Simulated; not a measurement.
**CaO (Fm-3m): Ni_Ca, q = −1**

One charge state (−1) of a substitutional impurity in CaO (Fm-3m), run in a cell of 54 host atoms with 1 Ca taken out and 1 Ni put in.

Main program and level: unnamed code; plane-wave PAW DFT, r2SCAN; relaxation and single points of a defect supercell at fixed charge in a uniform background.

### Step 1. Starting point

The cell holds 54 atoms: 26 Ca, 27 O and 1 Ni. Its edges and angles: a = 10.173 Å, b = 10.173 Å, c = 10.173 Å, α = 60.0°, β = 60.0°, γ = 60.0°. It derives from CaO (space group Fm-3m). Nearest the centre at fractional (0.667, 0.667, 0.333): Ni51 at 0.00 Å, O28 at 2.40 Å, O44 at 2.40 Å, O32 at 2.40 Å, O34 at 2.40 Å, O46 at 2.40 Å, O50 at 2.40 Å, Ca21 at 3.39 Å. The cell carries charge −1.

The host's dielectric constants go in as inputs: 3.85 for the electrons alone, 16.67 with the ions, computed on the host (DFPT, PBEsol, on the r2SCAN cell), and a cell off the functional's own equilibrium shifts the ionic part.

The cell's shortest repeat is 10.2 Å.

The total moment is held at 1 μB.

### Step 2. Geometry, r2SCAN

Each atom starts 0.05 Å or so off its site in a random direction: a symmetric start keeps its symmetry, and would miss off-centre moves and Jahn–Teller distortions. Forces are taken at one point at (¼, ¼, ¼). The cell holds 1 electron more than the neutral one, with a uniform background that keeps it neutral on the whole. The electron count is odd, so at least one spin is unpaired; this run locks the moment at 1 μB.

qm1_M1.relax/input.yaml reads:

```yaml
crystal:
  lattice:
    - [0.0, 7.19307716, 7.19307716]
    - [7.19307716, 0.0, 7.19307716]
    - [7.19307716, 7.19307716, 0.0]
  atoms:
    - { symbol: Ca, position: [0.0, 0.0, 0.0] }
    - { symbol: O, position: [0.16666667, 0.16666667, 0.16666667] }
    - { symbol: Ca, position: [0.0, 0.0, 0.33333333] }
    - { symbol: O, position: [0.16666667, 0.16666667, 0.5] }
    - { symbol: Ca, position: [0.0, 0.0, 0.66666667] }
    - { symbol: O, position: [0.16666667, 0.16666667, 0.83333333] }
    - { symbol: Ca, position: [0.0, 0.33333333, 0.0] }
    - { symbol: O, position: [0.16666667, 0.5, 0.16666667] }
    - { symbol: Ca, position: [0.0, 0.33333333, 0.33333333] }
    - { symbol: O, position: [0.16666667, 0.5, 0.5] }
    - { symbol: Ca, position: [0.0, 0.33333333, 0.66666667] }
    - { symbol: O, position: [0.16666667, 0.5, 0.83333333] }
    - { symbol: Ca, position: [0.0, 0.66666667, 0.0] }
    - { symbol: O, position: [0.16666667, 0.83333333, 0.16666667] }
    - { symbol: Ca, position: [0.0, 0.66666667, 0.33333333] }
    - { symbol: O, position: [0.16666667, 0.83333333, 0.5] }
    - { symbol: Ca, position: [0.0, 0.66666667, 0.66666667] }
    - { symbol: O, position: [0.16666667, 0.83333333, 0.83333333] }
    - { symbol: Ca, position: [0.33333333, 0.0, 0.0] }
    - { symbol: O, position: [0.5, 0.16666667, 0.16666667] }
    - { symbol: Ca, position: [0.33333333, 0.0, 0.33333333] }
    - { symbol: O, position: [0.5, 0.16666667, 0.5] }
    - { symbol: Ca, position: [0.33333333, 0.0, 0.66666667] }
    - { symbol: O, position: [0.5, 0.16666667, 0.83333333] }
    - { symbol: Ca, position: [0.33333333, 0.33333333, 0.0] }
    - { symbol: O, position: [0.5, 0.5, 0.16666667] }
    - { symbol: Ca, position: [0.33333333, 0.33333333, 0.33333333] }
    - { symbol: O, position: [0.5, 0.5, 0.5] }
    - { symbol: Ca, position: [0.33333333, 0.33333333, 0.66666667] }
    - { symbol: O, position: [0.5, 0.5, 0.83333333] }
    - { symbol: Ca, position: [0.33333333, 0.66666667, 0.0] }
    - { symbol: O, position: [0.5, 0.83333333, 0.16666667] }
    - { symbol: Ca, position: [0.33333333, 0.66666667, 0.33333333] }
    - { symbol: O, position: [0.5, 0.83333333, 0.5] }
    - { symbol: Ca, position: [0.33333333, 0.66666667, 0.66666667] }
    - { symbol: O, position: [0.5, 0.83333333, 0.83333333] }
    - { symbol: Ca, position: [0.66666667, 0.0, 0.0] }
    - { symbol: O, position: [0.83333333, 0.16666667, 0.16666667] }
    - { symbol: Ca, position: [0.66666667, 0.0, 0.33333333] }
    - { symbol: O, position: [0.83333333, 0.16666667, 0.5] }
    - { symbol: Ca, position: [0.66666667, 0.0, 0.66666667] }
    - { symbol: O, position: [0.83333333, 0.16666667, 0.83333333] }
    - { symbol: Ca, position: [0.66666667, 0.33333333, 0.0] }
    - { symbol: O, position: [0.83333333, 0.5, 0.16666667] }
    - { symbol: Ca, position: [0.66666667, 0.33333333, 0.33333333] }
    - { symbol: O, position: [0.83333333, 0.5, 0.5] }
    - { symbol: Ca, position: [0.66666667, 0.33333333, 0.66666667] }
    - { symbol: O, position: [0.83333333, 0.5, 0.83333333] }
    - { symbol: Ca, position: [0.66666667, 0.66666667, 0.0] }
    - { symbol: O, position: [0.83333333, 0.83333333, 0.16666667] }
    - { symbol: Ni, position: [0.66666667, 0.66666667, 0.33333333], spin: 1.0 }
    - { symbol: O, position: [0.83333333, 0.83333333, 0.5] }
    - { symbol: Ca, position: [0.66666667, 0.66666667, 0.66666667] }
    - { symbol: O, position: [0.83333333, 0.83333333, 0.83333333] }
  host:
    repeats: [3, 3, 3]
    atoms:
      - { symbol: Ca, position: [0.0, 0.0, 0.0] }
      - { symbol: O, position: [0.5, 0.5, 0.5] }
total_charge: -1
basis:
  ecutwfc: 500
  xc_grid: 2
hamiltonian:
  xc: r2scan
  pseudopotentials: { kind: paw, paw: { folder: soft_1 } }
kpoints:
  mp_grid: { grid: [1, 1, 1], shift: [0.25, 0.25, 0.25] }
magnetization:
  spin_polarized: true
  initial_magnetization: 1
  spin_locking: { lock_magnetization: hard }
scf:
  occupations: { method: fixed }
  max_iter: 80
output:
  forces: true
  charged_corrections:
    epsilon: 3.85
    static_epsilon: 16.67
    defect_position: [0.666667, 0.666667, 0.333333]
relax:
  f_tol: 0.02
  max_steps: 80
  random_displacement: { amplitude: 0.05, seed: 5675 }
checkpoint:
  write: "../qm1_M1.relax.run"
  compress: false
  write_wavefunctions: true
  write_every: 100000
```

Started as:

```console
$ dft run input.yaml --threads 4 --pin off --max-ram 15073MiB --backend cpu --events-out ev --progress --plain --runs-dir out
```

Numbers of over 12 decimals in the logs are rounded to 6 here.

Output:

```text
[... repeated set-up lines and file paths are left out, and long positions are rounded to six places ...]
Warning: This run holds its total moment fixed (magnetization.spin_locking.lock_magnetization: hard) and mixes its density by anderson or broyden (scf.mixing.algorithm, typed or taken by auto). [...]
Engine: dft, aarch64-unknown-linux-gnu
Pseudopotentials: kind: paw
Pseudopotential: Ca, paw, valence charge 10, recommended cutoff 500 eV (meta_gga), soft_1/Ca.paw
Pseudopotential: O, paw, valence charge 6, recommended cutoff 500 eV (meta_gga), soft_1/O.paw
Pseudopotential: Ni, paw, valence charge 18, recommended cutoff 500 eV (meta_gga), soft_1/Ni.paw
Functional definition: r2SCAN
  parameter k0 = 0.174
  parameter k1 = 0.065
  parameter a1 = 4.9479
  exchange = r2scan_x(k0 = k0, k1 = k1, a1 = a1)
  correlation = r2scan_c
Crystal: 54 atoms, lattice volume = 744.345 Å³
Basis set: ecut = 500 eV, 18883 PW (Γ), exchange–correlation on 150×150×150 points (8 copies of the dense FFT grid, shifted against one another)
Bands: 275, of which v1, the nominal top of the filled ones, is band 221 counted from 1 (220 counted from 0)
Symmetry: 1 space group operations
k-points: 1
Non-local potential: Ca, projectors of the file, l = 0: 3, l = 1: 2, l = 2: 2
Non-local potential: O, projectors of the file, l = 0: 2, l = 1: 2, l = 2: 1
Non-local potential: Ni, projectors of the file, l = 0: 3, l = 1: 2, l = 2: 3, l = 3: 1
PAW form: soft (Blöchl's): semilocal exchange-correlation on the pseudo side does not see the compensation charge
PAW frozen core: Ca, regenerated for the run's functional (the file was generated under x = pbe(κ = 0.804, μ = 0.219515), c = pbe(β = 0.066725))
PAW frozen core: O, regenerated for the run's functional (the file was generated under x = pbe(κ = 0.804, μ = 0.219515), c = pbe(β = 0.066725))
PAW frozen core: Ni, regenerated for the run's functional (the file was generated under x = pbe(κ = 0.804, μ = 0.219515), c = pbe(β = 0.066725))
PAW one-centre angular grid: Ca, 302 points (default); XC on 160 Gauss nodes
PAW one-centre angular grid: O, 302 points (default); XC on 160 Gauss nodes
PAW one-centre angular grid: Ni, 590 points (default); XC on 160 Gauss nodes
Initial density: superposition of atomic densities (chi_scale 0.1, normalization cell, long waves kept (reshape's long-wave potential 0.32 eV rms))
Starting moments: Σ|m| = 1 μB on 1 of 54 sites
Initial wavefunctions: pseudopotential atomic-orbital guess
Functional: x = r2scan, c = r2scan; τ floored in thin density (d = 2e-4 eV/Å³)
SCF iter   1: F=—  HF=-68661.871404 eV  |F-HF|=—  |Δ(HF+E_count)|=         —  Δρ=1.33e-1 (↑1.33e-1 ↓1.32e-1)  dr2=7.04e2  dr2_τ=1.14e0  dr2_m=5.14e-2  M=1.000 μB ∫|m|=1.665 μB  β_m=1.20  ethr=3.10e-3  ⟨swp⟩=8.0  Hψ=2355  notcnv=0  defer=99
preconditioner: auto → Resta (q_TF=auto, 2.500 Å⁻¹)  ε∞=3.3  [insulator: Δε(μ)=0.011 eV  Ē_g=17.631 eV  n_scr=180 (ndim 8)  ℏωp=26.6 eV  f_vac=0.000  ε∞_Penn≈3.3]
spin=Collinear: Resta preconditioning applied to the charge; magnetization (m = ρ↑ − ρ↓) channel mixes plain (no charge-response kernel on spin).
SCF iter   2: F=—  HF=-68715.583057 eV  |F-HF|=—  |Δ(HF+E_count)|=    5.37e1  Δρ=1.20e-1 (↑8.69e-2 ↓1.20e-1)  dr2=2.22e2  dr2_τ=1.40e0  dr2_m=2.06e0  M=1.000 μB ∫|m|=1.137 μB  β_m=1.20  ethr=3.10e-3  ⟨swp⟩=6.5  Hψ=3244  notcnv=0  defer=100  κ⁻¹=1.0e0(r=1)
SCF iter   3: F=—  HF=-68664.253801 eV  |F-HF|=—  |Δ(HF+E_count)|=    5.13e1  Δρ=6.87e-2 (↑6.21e-2 ↓6.87e-2)  dr2=1.04e2  dr2_τ=2.43e-1  dr2_m=9.24e-2  M=1.000 μB ∫|m|=1.116 μB  β_m=1.20  ethr=3.10e-3  ⟨swp⟩=5.0  Hψ=1899  notcnv=0  defer=98  κ⁻¹=4.4e-3(r=2)
SCF iter   4: F=—  HF=-68646.126918 eV  |F-HF|=—  |Δ(HF+E_count)|=    1.81e1  Δρ=2.58e-2 (↑1.32e-2 ↓2.58e-2)  dr2=4.02e0  dr2_τ=6.21e-2  dr2_m=1.49e0  M=1.000 μB ∫|m|=1.421 μB  β_m=1.20  ethr=3.10e-3  ⟨swp⟩=5.0  Hψ=1530  notcnv=0  defer=102  κ⁻¹=1.1e-3(r=3)
SCF iter   5: F=—  HF=-68646.479845 eV  |F-HF|=—  |Δ(HF+E_count)|=   3.53e-1  Δρ=1.68e-2 (↑1.32e-2 ↓1.68e-2)  dr2=6.31e0  dr2_τ=3.07e-2  dr2_m=5.65e-2  M=1.000 μB ∫|m|=1.184 μB  β_m=1.20  ethr=9.11e-4  ⟨swp⟩=4.0  Hψ=1056  notcnv=0  defer=101  κ⁻¹=7.3e-4(r=4)
SCF iter   6: F=—  HF=-68646.663195 eV  |F-HF|=—  |Δ(HF+E_count)|=   1.83e-1  Δρ=8.64e-3 (↑8.64e-3 ↓6.99e-3)  dr2=1.09e0  dr2_τ=1.66e-2  dr2_m=3.45e-2  M=1.000 μB ∫|m|=1.321 μB  β_m=1.20  ethr=9.11e-4  ⟨swp⟩=4.0  Hψ=1071  notcnv=0  defer=103  κ⁻¹=2.5e-4(r=5)
SCF iter   7: F=—  HF=-68647.103435 eV  |F-HF|=—  |Δ(HF+E_count)|=   4.40e-1  Δρ=3.43e-3 (↑3.10e-3 ↓3.43e-3)  dr2=2.23e-1  dr2_τ=3.48e-3  dr2_m=8.95e-3  M=1.000 μB ∫|m|=1.229 μB  β_m=1.20  ethr=2.47e-4  ⟨swp⟩=3.0  Hψ=1047  notcnv=0  defer=103  κ⁻¹=1.6e-4(r=6)
SCF iter   8: F=—  HF=-68647.213703 eV  |F-HF|=—  |Δ(HF+E_count)|=   1.10e-1  Δρ=7.49e-3 (↑2.68e-3 ↓7.49e-3)  dr2=7.10e-1  dr2_τ=1.74e-3  dr2_m=4.53e-2  M=1.000 μB ∫|m|=1.483 μB  β_m=1.20  ethr=5.05e-5  ⟨swp⟩=4.0  Hψ=1063  notcnv=0  defer=105  κ⁻¹=3.0e-5(r=7)
SCF iter   9: F=—  HF=-68647.187521 eV  |F-HF|=—  |Δ(HF+E_count)|=   2.62e-2  Δρ=2.16e-3 (↑2.16e-3 ↓1.21e-3)  dr2=5.62e-2  dr2_τ=7.02e-4  dr2_m=4.93e-3  M=1.000 μB ∫|m|=1.301 μB  β_m=1.20  ethr=5.05e-5  ⟨swp⟩=2.5  Hψ=1038  notcnv=0  defer=104  κ⁻¹=5.9e-6(r=8)
SCF iter  10: F=—  HF=-68647.203747 eV  |F-HF|=—  |Δ(HF+E_count)|=   1.62e-2  Δρ=1.97e-3 (↑7.98e-4 ↓1.97e-3)  dr2=4.28e-2  dr2_τ=2.39e-4  dr2_m=4.54e-3  M=1.000 μB ∫|m|=1.256 μB  β_m=1.20  ethr=1.28e-5  ⟨swp⟩=5.0  Hψ=926  notcnv=0  defer=105  κ⁻¹=2.7e-5(r=8)
SCF iter  11: F=—  HF=-68647.204690 eV  |F-HF|=—  |Δ(HF+E_count)|=   9.43e-4  Δρ=1.66e-3 (↑3.82e-4 ↓1.66e-3)  dr2=2.77e-2  dr2_τ=8.05e-5  dr2_m=3.25e-3  M=1.000 μB ∫|m|=1.244 μB  β_m=1.20  ethr=9.71e-6  ⟨swp⟩=2.0  Hψ=1035  notcnv=0  defer=105  κ⁻¹=7.5e-6(r=8)
SCF iter  12: F=—  HF=-68647.203053 eV  |F-HF|=—  |Δ(HF+E_count)|=   1.64e-3  Δρ=7.49e-4 (↑1.44e-4 ↓7.49e-4)  dr2=5.61e-3  dr2_τ=2.10e-5  dr2_m=8.60e-4  M=1.000 μB ∫|m|=1.251 μB  β_m=1.20  ethr=6.29e-6  ⟨swp⟩=3.0  Hψ=689  notcnv=0  defer=105  κ⁻¹=8.7e-6(r=8)
SCF iter  13: F=—  HF=-68647.204482 eV  |F-HF|=—  |Δ(HF+E_count)|=   1.43e-3  Δρ=2.21e-4 (↑7.70e-5 ↓2.21e-4)  dr2=5.09e-4  dr2_τ=3.10e-6  dr2_m=6.77e-5  M=1.000 μB ∫|m|=1.257 μB  β_m=1.20  ethr=1.27e-6  ⟨swp⟩=3.0  Hψ=911  notcnv=0  defer=104  κ⁻¹=5.4e-6(r=8)
SCF iter  14: F=—  HF=-68647.204595 eV  |F-HF|=—  |Δ(HF+E_count)|=   1.14e-4  Δρ=1.45e-4 (↑4.81e-5 ↓1.45e-4)  dr2=2.15e-4  dr2_τ=1.04e-6  dr2_m=2.35e-5  M=1.000 μB ∫|m|=1.257 μB  β_m=1.20  ethr=1.15e-7  ⟨swp⟩=3.5  Hψ=899  notcnv=0  defer=105  κ⁻¹=5.4e-6(r=8)
[...]
SCF iter   7: F=—  HF=-68648.353609 eV  |F-HF|=—  |Δ(HF+E_count)|=   1.14e-6  Δρ=9.31e-6 (↑5.96e-6 ↓9.31e-6)  dr2=4.67e-7  dr2_τ=7.08e-9  dr2_m=2.22e-8  M=1.000 μB ∫|m|=1.237 μB  β_m=1.20  ethr=2.64e-10  ⟨swp⟩=2.0  Hψ=897  notcnv=0  defer=94  κ⁻¹=6.7e-5(r=6)
SCF iter   8: F=—  HF=-68648.353610 eV  |F-HF|=—  |Δ(HF+E_count)|=   6.12e-7  Δρ=7.66e-6 (↑5.00e-6 ↓7.66e-6)  dr2=3.01e-7  dr2_τ=4.38e-9  dr2_m=1.41e-8  M=1.000 μB ∫|m|=1.237 μB  β_m=1.20  ethr=1.06e-10  ⟨swp⟩=2.0  Hψ=897  notcnv=0  defer=94  κ⁻¹=8.4e-6(r=7)
SCF iter   9: F=—  HF=-68648.353610 eV  |F-HF|=—  |Δ(HF+E_count)|=   7.10e-7  Δρ=5.97e-6 (↑3.69e-6 ↓5.97e-6)  dr2=1.68e-7  dr2_τ=2.36e-9  dr2_m=9.84e-9  M=1.000 μB ∫|m|=1.237 μB  β_m=1.20  ethr=6.82e-11  ⟨swp⟩=3.0  Hψ=1115  notcnv=0  defer=94  κ⁻¹=3.7e-6(r=8)
SCF iter  10: F=—  HF=-68648.353611 eV  |F-HF|=—  |Δ(HF+E_count)|=   5.29e-7  Δρ=4.80e-6 (↑2.96e-6 ↓4.80e-6)  dr2=9.96e-8  dr2_τ=1.74e-9  dr2_m=6.57e-9  M=1.000 μB ∫|m|=1.237 μB  β_m=1.20  ethr=2.27e-11  ⟨swp⟩=4.0  Hψ=1881  notcnv=0  κ⁻¹=4.9e-5(r=8)
SCF iter  11: F=—  HF=-68648.353611 eV  |F-HF|=—  |Δ(HF+E_count)|=   3.79e-7  Δρ=3.91e-6 (↑2.34e-6 ↓3.91e-6)  dr2=6.17e-8  dr2_τ=1.12e-9  dr2_m=4.50e-9  M=1.000 μB ∫|m|=1.237 μB  β_m=1.20  ethr=2.26e-11  ⟨swp⟩=4.0  Hψ=1880  notcnv=0  κ⁻¹=3.1e-5(r=8)
SCF iter  12: F=—  HF=-68648.353611 eV  |F-HF|=—  |Δ(HF+E_count)|=   1.72e-7  Δρ=3.52e-6 (↑2.09e-6 ↓3.52e-6)  dr2=5.15e-8  dr2_τ=8.26e-10  dr2_m=3.66e-9  M=1.000 μB ∫|m|=1.237 μB  β_m=1.20  ethr=1.40e-11  ⟨swp⟩=4.0  Hψ=1880  notcnv=0  κ⁻¹=9.2e-5(r=8)
SCF iter  13: F=-68648.353612 eV  HF=-68648.353612 eV  |F-HF|=6.06e-8  |Δ(HF+E_count)|=   2.96e-7  Δρ=2.73e-6 (↑1.69e-6 ↓2.73e-6)  dr2=3.18e-8  dr2_τ=5.39e-10  dr2_m=2.07e-9  M=1.000 μB ∫|m|=1.237 μB  ethr=1.17e-11  ⟨swp⟩=4.0  Hψ=1881  notcnv=0
SCF 27 converged in 13 iterations: F = -68648.353612 eV  dr2 = 3.18e-8
relax step  27: F+E_penalty+E_count = -68648.35361185 eV  Δ(F+E_penalty+E_count) = -1.214e-4 eV  max|allowed force component| = 7.883e-3 eV/Å  Δτ_max = 0.0065 Å  (13 SCF iters, accepted)
NSCF: frozen V_eff on 1 k-points
the band table was solved once a step of the walk had ended and its energy, with any forces and stress, was formed, with the checks that follow a solve (2380 applications of the Hamiltonian). They found nothing against the state; [...]
iter 1 solved again at ethr=7.22e-12 eV; its pass at ethr=3.10e-3 eV (dr2=3.19e-8 eV) is discarded
SCF iter   1: F=—  HF=-68648.353612 eV  |F-HF|=—  |Δ(HF+E_count)|=         —  Δρ=2.73e-6 (↑1.69e-6 ↓2.73e-6)  dr2=3.18e-8  dr2_τ=5.39e-10  dr2_m=2.07e-9  M=1.000 μB ∫|m|=1.237 μB  β_m=1.20  ethr=7.22e-12  ⟨swp⟩=2.0  Hψ=1534  notcnv=0
SCF iter   2: F=-68648.353612 eV  HF=-68648.353612 eV  |F-HF|=5.57e-8  |Δ(HF+E_count)|=   2.57e-8  Δρ=2.64e-6 (↑1.58e-6 ↓2.64e-6)  dr2=2.89e-8  dr2_τ=4.67e-10  dr2_m=1.98e-9  M=1.000 μB ∫|m|=1.237 μB  ethr=7.22e-12  ⟨swp⟩=3.0  Hψ=1440  notcnv=0
SCF 28 converged in 2 iterations: F = -68648.353612 eV  dr2 = 2.89e-8
NSCF: frozen V_eff on 1 k-points
the band table was solved once a step of the walk had ended and its energy, with any forces and stress, was formed, with the checks that follow a solve (1764 applications of the Hamiltonian). They found nothing against the state; [...]
SCF converged after 2 iterations
Stability not checked: this state was not tested for a lower state beside it, because the mixer in use, unlike msr1, does not test its closes by its own steps (another_mixer; see scf.mixing.algorithm and scf.lower_state_search)
Magnetization: 1.0000 μB (221.0000 up, 220.0000 down)
Absolute magnetization: 1.2288 μB (∫|ρ↑−ρ↓|, with the PAW one-centre terms)
Spin contamination: 0.0152 ħ² per cell (⟨S²⟩ above its minimum at these occupations)
Per-site moments (μB) at R_I (Å): [(0.000794019, 0.981949), (-5.5325918355552557e-5, 0.986330), (-7.447672045961187e-5, 0.986330), [... 51 left out ...]
Free energy (F): -68648.353612 eV
Harris-Foulkes:  -68648.353612 eV  (|F-HF|=5.57e-8)
Internal energy: -68648.353612 eV  (E = F + TS)
E sigma→0 (E₀):  -68648.353612 eV
Fermi energy:    10.303898 (↑ 9.394845, ↓ 10.303898) eV
--- Per-component energies (eV) ---
  E_band       = -3395.150843
  E_kinetic    = 11614.789799
  E_local      = -27927.603776  (includes V_loc(G=0)·N_el)
  E_nonlocal   = 3622.867391
  E_hartree    = 10087.219799
  E_xc         = -5389.321810
  E_vxc        = -7680.413718  (∫ρ·V_xc dr)
  E_paw        = -28776.839752  (= ΣΔE_a)
  E_vpaw       = -3671.995929  (= ΣTr[D̂ρ^β])
  E_aug_tail   = 0.007739  (compensation charges beyond the density's cutoff)
  E_vtau       = 472.758172  (kinetic-family band-sum trace: ∫τ·v_τ [+ j·A + Jᵃ·Aᵃ] dr)
  E_ewald      = -31872.573221
  E_core_change = -6.899782  (= ΣΔE_core)
  E_smearing   = -0.000000  (= −TS)
  E_closure    = 0.000000  (closes the sum)
  E_deformation_potential = -19.135161  (in the stress; not in F)
  Σ components = -68648.353612   (vs F -68648.353612, Δ=0.00e0)
--- Forces (eV/Å), atoms counted from 1 ---
  atom   1  Ca     0.00041325     0.00000553     0.00026534
  atom   2  O     -0.00028930    -0.00011373    -0.00028822
  [... 25 atoms left out ...]
  atom  28  O      0.00068838     0.00009216     0.00343995
  [... 3 atoms left out ...]
  atom  32  O     -0.00066326     0.00390458     0.00167696
  atom  33  Ca     0.00034187    -0.00048109    -0.00058512
  atom  34  O      0.00822614    -0.00253709    -0.00400944
  atom  35  Ca     0.00177363    -0.00066620     0.00081520
  [... 8 atoms left out ...]
  atom  44  O     -0.00639447    -0.00243003    -0.00448036
  atom  45  Ca    -0.00131927    -0.00062120     0.00036964
  atom  46  O      0.00009534     0.00176781     0.00110871
  [... 3 atoms left out ...]
  atom  50  O      0.00148785    -0.00049742     0.00296760
  atom  51  Ni    -0.00018710     0.00134445     0.00194885
  [... 3 atoms left out ...]
  max |Σ_I F_I| component: 1.86e-2 eV/Å
--- Charged-cell corrections in eV (Makov–Payne, q = -1.000 e, ε = 16.670) ---
  F (periodic)     = -68648.353612  (uncorrected; the corrections below are reported, never added to it)
  E_corr1          = +0.137647  (monopole, q²α_M/2εL)
  F Makov-Payne    = -68648.215965  (F + E_corr1; no measured alignment; for a localised charge, not one spread in a band: unchecked)
  no potential alignment in this run, which stands beside a crystal: run the host's input off dft write-host-input, and read the two finished runs by dft place-levels (neither reads a slab, a wire or a sheet, whose cell leaves a vacuum)
--- Band table (eV) ---
  k-point 0 ↑: bands = ["-96.7998", "-56.2804", "-56.2721", "-54.6582", [... 267 left out ...] "15.7280", "15.7997", "15.8037", "15.8099"]
  k-point 0 ↓: bands = ["-95.1362", "-54.2170", "-54.1892", "-54.0295", [... 267 left out ...] "15.7263", "15.8021", "15.8058", "15.8111"]
--- Relaxed structure (27 steps of the walk, 25 accepted, 0 SCFs on fresh bases) ---
  F+E_penalty+E_count = -68648.35361185 eV   max|allowed force component| = 7.883e-3 eV/Å
  atoms:
    - { symbol: Ca, position: [-0.002652, -0.000827, 0.001039] }
    - { symbol: O, position: [0.166198, 0.166510, 0.166367] }
    [... 25 atoms left out ...]
    - { symbol: O, position: [0.492986, 0.491514, 0.508551] }
    [... 3 atoms left out ...]
    - { symbol: O, position: [0.492936, 0.841895, 0.158200] }
    - { symbol: Ca, position: [0.341656, 0.666777, 0.333451] }
    - { symbol: O, position: [0.485656, 0.845261, 0.511905] }
    - { symbol: Ca, position: [0.338348, 0.667172, 0.661148] }
    [... 8 atoms left out ...]
    - { symbol: O, position: [0.841806, 0.488785, 0.155410] }
    - { symbol: Ca, position: [0.666310, 0.339051, 0.333141] }
    - { symbol: O, position: [0.833343, 0.502105, 0.498247] }
    [... 3 atoms left out ...]
    - { symbol: O, position: [0.833356, 0.831507, 0.168810] }
    - { symbol: Ni, position: [0.724336, 0.665962, 0.332694] }
    [... 3 atoms left out ...]
```

It took 21 min on 4 threads of Arm Neoverse V1, shared host; peak memory 3.3 GiB.

[end of part 1 of 2]

[Logs are printed without paths, hosts, clocks, repeated set-up lines and the standing remarks that a program may print on its own settings, such as how far it seeks lower states.]

[Hosts, paths, dates, database ids (printed as entryN), source tags and the programs' standing remarks are cut or masked in the printed files.]

[A defect's name tells the site on which it was built; relaxed atoms can leave that site.]

[For some hosts the program warned that the k-mesh of the response run may be too coarse for force constants and the static dielectric constant; such warnings are not shown here.]
